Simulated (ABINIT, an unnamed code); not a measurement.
Planning a run of ABINIT 10.8.3.22 (patched build) on Li2O (Fm-3m). The input:

```
acell 3*1.0 Angstrom
rprim 
  -0.000000000000 2.305000000000 2.305000000000
  2.305000000000 0.000000000000 2.305000000000
  2.305000000000 2.305000000000 -0.000000000000
ntypat 2
znucl 3 8
natom 3
typat 1 1 2
xred 
  0.250000000000 0.250000000000 0.250000000000
  0.750000000000 0.750000000000 0.750000000000
  0.000000000000 0.000000000000 0.000000000000
pp_dirpath "pseudos"
pseudos "Li.upf, O.upf"
ecut 36
ngkpt 6 6 6
nshiftk 1
shiftk 0.11 0.21 0.31
kptopt 3
chksymbreak 0
iscf -2
irdden 1
istwfk *1
nband 21
nbdbuf 4
tolwfr 1e-09
nstep 60
prtvol 0
indata_prefix "in"
outdata_prefix "out"
tmpdata_prefix "tmp"
```

```sh
abinit run.abi > log
```

Question: Estimate wall time and host memory on 1 MPI rank of Arm Neoverse V1, shared host.

It took 87 s; on shared hardware allow 44 s to 2.9 min. Peak host memory was 0.17 GiB.

[Paths, hosts, dates, memory and timing lines, banners, echoed tables and standing remarks are left out of the program output.]

[Logs are printed without paths, hosts, clocks, repeated set-up lines and the standing remarks that a program may print on its own settings, such as how far it seeks lower states.]

[Runs of the session that timed out or met a known fault of the program may be left out.]

[Hosts, paths, dates, database ids (printed as entryN), source tags and the programs' standing remarks are cut or masked in the printed files.]

[G0W0 gaps are taken among the corrected bands and points alone; a level outside them can change the order at an edge.]

[Where the unnamed code stands beside ABINIT at settings called matched, ABINIT's density can come from a denser mesh and the files from another edition; pairs whose starting gaps differed by over 0.03 eV were left out, so agreement reads better than it is.]
